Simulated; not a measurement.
# BAs (F-43m): zone-centre modes against carrier density

Aim: how far do free carriers move the optical modes of BAs (F-43m)?

Calculated with an electronic-structure code; DFT LDA, scalar-relativistic, plane waves, PAW; PAW set soft_1.

Most raw output is cut from this account.

**1. Set-up**

It takes space group F-43m (No. 216, cubic). The conventional cell has a = 4.777 Å, b = 4.777 Å, c = 4.777 Å, α = 90.00°, β = 90.00°, γ = 90.00°. B has 4 As at 2.07 Å nearest. Nearest to As lie 4 B at 2.07 Å. Farther neighbours are not listed.

**2. Relaxation**

The cell and atoms are relaxed, since residual forces and stress would shift the frequencies.

input.yaml reads:

```yaml
crystal:
  lattice:
    - [0.0, 2.3885, 2.3885]
    - [2.3885, 0.0, 2.3885]
    - [2.3885, 2.3885, 0.0]
  atoms:
    - { symbol: B, position: [0.0, 0.0, 0.0] }
    - { symbol: As, position: [0.75, 0.75, 0.75] }
kpoints:
  mp_grid: { grid: [10, 10, 10] }
hamiltonian:
  xc: lda
  pseudopotentials: { kind: paw, paw: { folder: soft_1 }, xc_functional: pbe }
scf:
  occupations: { method: gaussian, width: 0.02 }
output:
  forces: true
  stress: true
  eigenvalues: true
  write_density: true
  write_potential: true
  elf: true
  volumetric_format: npy
relax:
  adjacent_minimum: "off"
  f_tol: 0.005
  max_steps: 80
  cell: { stress_tol: 0.05 }
```

Launch:

```bash
$ dft run input.yaml --threads 8 --pin off --max-ram 16384MiB --backend cpu --events-out ev --progress --plain --runs-dir out
```

Wall time 2.9 s (8 threads of Arm Neoverse N1, shared host); peak memory 0.35 GiB; 16 s of CPU time.

The steps of the relaxation:

```tsv
step	energy less that of the first step (eV)	largest force component (eV/Å)	pressure (GPa)	volume (Å³)
1	0.0000	0.0000	-3.96	27.25
2	-0.0093	0.0000	-1.10	26.69
3	-0.0101	0.0000	0.05	26.48
4*	-0.0097	0.0000	0.03	26.48
```

Relaxation steps marked * repeat the geometry before them on a plane-wave basis chosen anew for their cell, so energy and pressure can jump there.

The run keeps the 24 symmetry operations that it works with, so distortions that break them were not tested.

```tsv
conventional cell, symmetrised	before	after	change
a (Å)	4.777	4.731	-1.0 %
b (Å)	4.777	4.731	-1.0 %
c (Å)	4.777	4.731	-1.0 %
volume (Å³/atom)	13.63	13.24	-2.8 %
```

The relaxed structure:

```
B As
1.0
     0.00000    2.36571    2.36571
     2.36571    0.00000    2.36571
     2.36571    2.36571    0.00000
B As
1 1
Direct
  0.00000 0.00000 0.00000
  0.75000 0.75000 0.75000
```

This step gave:

```
pressure          : 0.03048 GPa
gap on the k-mesh : 1.105 eV
volume per atom   : 13.24 Å³
```

Electrostatic potential energy in the ac plane of a cell with a along [110], b along [-110] and c along [001] of the cube at fractional y = 0.000, with atoms of B and As within 0.2 Å of it. With pseudopotentials it is smooth inside the atoms' cores, unlike the true potential.

Values in eV, 7 rows by 16 columns, each cell a mean:
```
-21  -5  10  13  13  12   3 -17 -21  -5  10  13  13  12   3 -17
 10  12  13  14  14  14  12  10  10  12  13  14  14  14  12  10
 13  13  13  13  13  13  13  13  13  13  13  13  13  13  13  13
 13  12   9   5   4   7  12  13  13  12   9   5   4   7  12  13
 12   8  -5   6  11  -3   3  11  12   8  -5   6  11  -3   3  11
  6   5  -5  14  18   1   0   6   6   5  -5  14  18   1   0   6
-28 -11   3   0  -1   2  -2 -25 -28 -11   3   0  -1   2  -2 -25
```
Columns run along a (6.7 Å; values clipped at the 3rd and 97th percentile), rows up along c (4.7 Å), edges of the conventional cell, whose origin can differ from the input's. Atoms in or near the plane, at fractional coordinates: B at (0.50, 0.00), B at (0.00, 0.00), As at (0.75, 0.25), As at (0.25, 0.25).

Valence density in the ac plane of a cell with a along [110], b along [-110] and c along [001] of the cube at fractional y = 0.000, with atoms of B and As within 0.2 Å of it. It is the smooth field of the valence electrons, not physical close to the nuclei.

Values in e/Å³, 7 rows by 16 columns, each cell a mean:
```
 1  0  0  0  0  0  0  1  1  0  0  0  0  0  0  1
 0  0  0  0  0  0  0  0  0  0  0  0  0  0  0  0
 0  0  0  0  0  0  0  0  0  0  0  0  0  0  0  0
 0  0  0  0  0  0  0  0  0  0  0  0  0  0  0  0
 0  0  1  7 12  2  0  0  0  0  1  7 12  2  0  0
 0  1  1 13 21  4  1  0  0  1  1 13 21  4  1  0
 1  1  1  1  1  1  1  1  1  1  1  1  1  1  1  1
```
Columns run along a (6.7 Å), rows up along c (4.7 Å), edges of the conventional cell, whose origin can differ from the input's. Atoms in or near the plane, at fractional coordinates: B at (0.50, 0.00), B at (0.00, 0.00), As at (0.75, 0.25), As at (0.25, 0.25).

ELF in the ac plane of a cell with a along [110], b along [-110] and c along [001] of the cube at fractional y = 0.000, with atoms of B and As within 0.2 Å of it. It is the smooth field of the valence electrons, not physical close to the nuclei.

Values, 7 rows by 16 columns, each cell a mean:
```
0.32 0.44 0.40 0.23 0.19 0.33 0.46 0.36 0.32 0.44 0.40 0.23 0.19 0.33 0.46 0.36
0.46 0.32 0.12 0.03 0.02 0.07 0.24 0.42 0.46 0.32 0.12 0.03 0.02 0.07 0.24 0.42
0.10 0.07 0.06 0.08 0.09 0.07 0.06 0.09 0.10 0.07 0.06 0.08 0.09 0.07 0.06 0.09
0.03 0.11 0.31 0.46 0.48 0.38 0.18 0.05 0.03 0.11 0.31 0.46 0.48 0.38 0.18 0.05
0.19 0.39 0.50 0.34 0.28 0.46 0.47 0.26 0.19 0.39 0.50 0.34 0.28 0.46 0.47 0.26
0.59 0.76 0.65 0.27 0.18 0.50 0.76 0.67 0.59 0.76 0.65 0.27 0.18 0.50 0.76 0.67
0.22 0.67 0.79 0.62 0.56 0.73 0.79 0.38 0.22 0.67 0.79 0.62 0.56 0.73 0.79 0.38
```
Columns run along a (6.7 Å), rows up along c (4.7 Å), edges of the conventional cell, whose origin can differ from the input's. Atoms in or near the plane, at fractional coordinates: B at (0.50, 0.00), B at (0.00, 0.00), As at (0.75, 0.25), As at (0.25, 0.25).

In this step the volume went from 13.63 to 13.24 Å³/atom.

**3. Tight relaxation**

Phonons need small forces and stress, so the relaxation is finished with tight tolerances on 12×12×12 k points.

input.yaml reads:

```yaml
crystal:
  lattice:
    - [0.0, 2.3657126961, 2.3657126961]
    - [2.3657126961, 0.0, 2.3657126961]
    - [2.3657126961, 2.3657126961, 0.0]
  atoms:
    - { symbol: B, position: [0.0, 0.0, 0.0] }
    - { symbol: As, position: [0.75, 0.75, 0.75] }
kpoints:
  mp_grid: { grid: [12, 12, 12] }
hamiltonian:
  xc: lda
  pseudopotentials: { kind: paw, paw: { folder: soft_1 }, xc_functional: pbe }
scf:
  occupations: { method: fixed }
output:
  forces: true
  stress: true
  eigenvalues: true
relax:
  adjacent_minimum: "off"
  f_tol: 0.001
  max_steps: 60
  cell: { stress_tol: 0.01 }
```

It took 2.5 s on 8 threads; peak memory 0.35 GiB; 15 s of CPU time.

Little changed from the start: no atom moved by 0.005 Å and no cell edge by 0.1 %.

Numbers from this step:

```
pressure          : 0.009107 GPa
gap on the k-mesh : 1.111 eV
```

The forces vanish by symmetry and the pressure is 0.009 GPa, within the tolerances set. The cell now holds 13.24 Å³/atom.

**4. Ground state of a member: no carriers**

The cell of the neutral crystal is kept with no carriers. The bands are sampled on 36×36×36 points with Fermi-Dirac filling of 0.03 eV.

input.yaml, the sections that differ from step 3:

```yaml
crystal:
  lattice:
    - [0.0, 2.3658309556, 2.3658309556]
    - [2.3658309556, 0.0, 2.3658309556]
    - [2.3658309556, 2.3658309556, 0.0]
  atoms:
    - { symbol: B, position: [0.0, 0.0, 0.0] }
    - { symbol: As, position: [0.75, 0.75, 0.75] }
kpoints:
  mp_grid: { grid: [36, 36, 36] }
scf:
  occupations: { method: fermi_dirac, width: 0.03 }
# hamiltonian, output: as in step 3
# relax: removed
```

The job ended after 11 s (8 threads; peak memory 0.81 GiB).

The forces vanish by symmetry.

**5. Modes of this member: no carriers**

Phonons follow from the second derivative of the energy, found here by linear response.

The zone-centre modes follow for no carriers.

input.yaml, as its differences from that of step 4:

```diff
@@ -16,4 +16,4 @@
 output:
-  forces: true
-  stress: true
   eigenvalues: true
+phonons:
+  method: dfpt
```

Wall time 94 s (8 threads); peak memory 3.4 GiB.

Numbers from this step:

* sum-rule residual before enforcement: 3.84e-6 eV/Å²
* point group: -43m
* highest optical mode at the zone centre (no LO-TO term): 699.9 cm⁻¹
* lowest optical zone-centre mode: 699.9 cm⁻¹

Without the LO-TO term. Patterns of degenerate modes are one choice out of their space. Modes at Γ, with each element's share of the kinetic energy:

```tsv
mode	frequency (cm⁻¹)	symmetry	B %	As %
1	0.0	acoustic	13	87
2	0.0	acoustic	13	87
3	0.0	acoustic	13	87
4	699.9	T2	87	13
5	699.9	T2	87	13
6	699.9	T2	87	13
```

Displacements in mode 6 (699.9 cm⁻¹), the largest set to 1:
```
B1   0.00  0.00  1.00
As2  0.00  0.00 -0.14
```

The optical mode without the LO-TO term lies at 699.9 cm⁻¹.

**6. Ground state of a member: 15 × 10²⁰ holes per cm³**

The cell of the neutral crystal is kept with 15 × 10²⁰ holes per cm³, balanced by a uniform background. The bands are sampled on 36×36×36 points with Fermi-Dirac filling of 0.03 eV.

input.yaml, as its differences from that of step 5:

```diff
@@ -8,2 +8,3 @@
     - { symbol: As, position: [0.75, 0.75, 0.75] }
+total_charge: 0.039726
 kpoints:
@@ -16,4 +17,4 @@
 output:
+  forces: true
+  stress: true
   eigenvalues: true
-phonons:
-  method: dfpt
```

Run time: 9.2 s. Hardware: 8 threads; peak memory 0.81 GiB; 67 s of CPU time.

The forces vanish by symmetry.

**7. Modes of this member: 15 × 10²⁰ holes per cm³**

The zone-centre modes follow for 15 × 10²⁰ holes per cm³.

input.yaml, as its differences from that of step 6:

```diff
@@ -17,4 +17,4 @@
 output:
-  forces: true
-  stress: true
   eigenvalues: true
+phonons:
+  method: dfpt
```

Elapsed: 95 s, on 8 threads; peak memory 3.5 GiB; 10 min of CPU time.

Numbers from this step:

```
sum-rule residual before enforcement                    : 3.07e-5 eV/Å²
highest optical mode at the zone centre (no LO-TO term) : 627.6 cm⁻¹
lowest optical zone-centre mode                         : 627.6 cm⁻¹
```

Without the LO-TO term. Patterns of degenerate modes are one choice out of their space. The modes at Γ (shares of kinetic energy by element, %):

```tsv
mode	frequency (cm⁻¹)	symmetry	B %	As %
1	0.0	acoustic	13	87
2	0.0	acoustic	13	87
3	0.0	acoustic	13	87
4	627.6	T2	87	13
5	627.6	T2	87	13
6	627.6	T2	87	13
```

The optical mode without the LO-TO term lies at 627.6 cm⁻¹.

Between step 5 and this run (carriers -15 × 10²⁰ cm⁻³) the value for the highest optical mode at the zone centre (no LO-TO term) moves from 700 cm⁻¹ to 628 cm⁻¹ (-10 %).

**8. A check on a coarser mesh: 2 × 10²⁰ holes per cm³**

To see what the mesh is worth, the run for 2 × 10²⁰ holes per cm³ is repeated on 29×29×29 points.

input.yaml, as its differences from that of step 7:

```diff
@@ -8,5 +8,5 @@
     - { symbol: As, position: [0.75, 0.75, 0.75] }
-total_charge: 0.039726
+total_charge: 0.005297
 kpoints:
-  mp_grid: { grid: [36, 36, 36] }
+  mp_grid: { grid: [29, 29, 29] }
 hamiltonian:
```

Elapsed: 53 s, on 8 threads; peak memory 2 GiB; 5.8 min of CPU time.

Numbers from this step:

| Item | Value |
| --- | --- |
| sum-rule residual before enforcement | 3.15e-5 eV/Å² |
| highest optical mode at the zone centre (no LO-TO term) | 663.6 cm⁻¹ |
| lowest optical zone-centre mode | 663.6 cm⁻¹ |

The highest mode comes at 663.6 cm⁻¹, against 664.3 cm⁻¹ on 36×36×36 points.

**9. A check on a coarser mesh: 10 × 10²⁰ holes per cm³**

To see what the mesh is worth, the run for 10 × 10²⁰ holes per cm³ is repeated on 29×29×29 points.

input.yaml, as its differences from that of step 8:

```diff
@@ -8,3 +8,3 @@
     - { symbol: As, position: [0.75, 0.75, 0.75] }
-total_charge: 0.005297
+total_charge: 0.026484
 kpoints:
```

Run time: 51 s. Hardware: 8 threads; peak memory 2 GiB.

This step gave:

```yaml
sum_rule_residual_before_enforcement: 3.55e-5 eV/Å²
highest_optical_mode_at_the_zone_centre_no_lo_to_term: 646.1 cm⁻¹
lowest_optical_zone_centre_mode: 646.1 cm⁻¹
```

The highest mode comes at 646.1 cm⁻¹, against 637.4 cm⁻¹ on 36×36×36 points.

**10. All members side by side**

The members are set side by side, also those not shown above.

Electrons count positive and holes negative; without the LO-TO term; modes are tracked from the neutral crystal by their patterns, and those within 0.3 cm⁻¹ of each other stand once; the cell of the neutral crystal is kept and the atoms are relaxed where symmetry leaves them free; all runs use 36×36×36 k points and Fermi-Dirac smearing of 0.03 eV. Optical modes along the series:

```tsv
carriers (10²⁰ cm⁻³)	mode 4 T2 (cm⁻¹)
-15	627.6
-10	637.4
-6	652.1
-4	655.5
-2	664.3
-1	675
0	699.9
```

**11. Summary of results**

| Property | Result |
| --- | --- |
| members | 7 |
| mode | mode 4 T2 |
| its frequency without carriers | 699.91 cm⁻¹ |
| its frequency at -15 × 10²⁰ cm⁻³ | 627.65 cm⁻¹ |

What this shows: At 15 × 10²⁰ holes per cm³ the optical mode has moved by -72.26 cm⁻¹ from 699.91 cm⁻¹. At 2 and 10 × 10²⁰ cm⁻³ the coarser mesh moves the optical modes by up to 8.74 cm⁻¹, a measure of the error left by the mesh there. The response is adiabatic: the carriers follow the ions at once. Where they cannot, as for a zone-centre mode faster than their scattering, measured shifts differ, and line shapes are not given here. A static distortion lets holes move between the bands that it splits, which a fast mode allows only in part, so this softening can be well above the one seen in Raman spectra. The background stands for dopants without their size, scattering or local bonds, and the cell is that of the neutral crystal, although carriers also change the volume at rest, which would shift the modes as well. Spin-orbit coupling, which splits the valence bands that hold the holes, is left out. In a polar crystal the carriers also screen the field of the longitudinal modes, often the largest effect; only modes without that field are treated here. These are harmonic frequencies of a static lattice, with warm electrons: anharmonic shifts, linewidths and thermal expansion are left out. The PAW files were made for PBE; the program adapts parts of them to the functional of the run, but their partial waves stay those of PBE, an approximation that was not tested in this session. Only the zone centre was solved, so an instability at another wavevector cannot show here.

[Logs are printed without paths, hosts, clocks, repeated set-up lines and the standing remarks that a program may print on its own settings, such as how far it seeks lower states.]

[Hosts, paths, dates, database ids (printed as entryN), source tags and the programs' standing remarks are cut or masked in the printed files.]
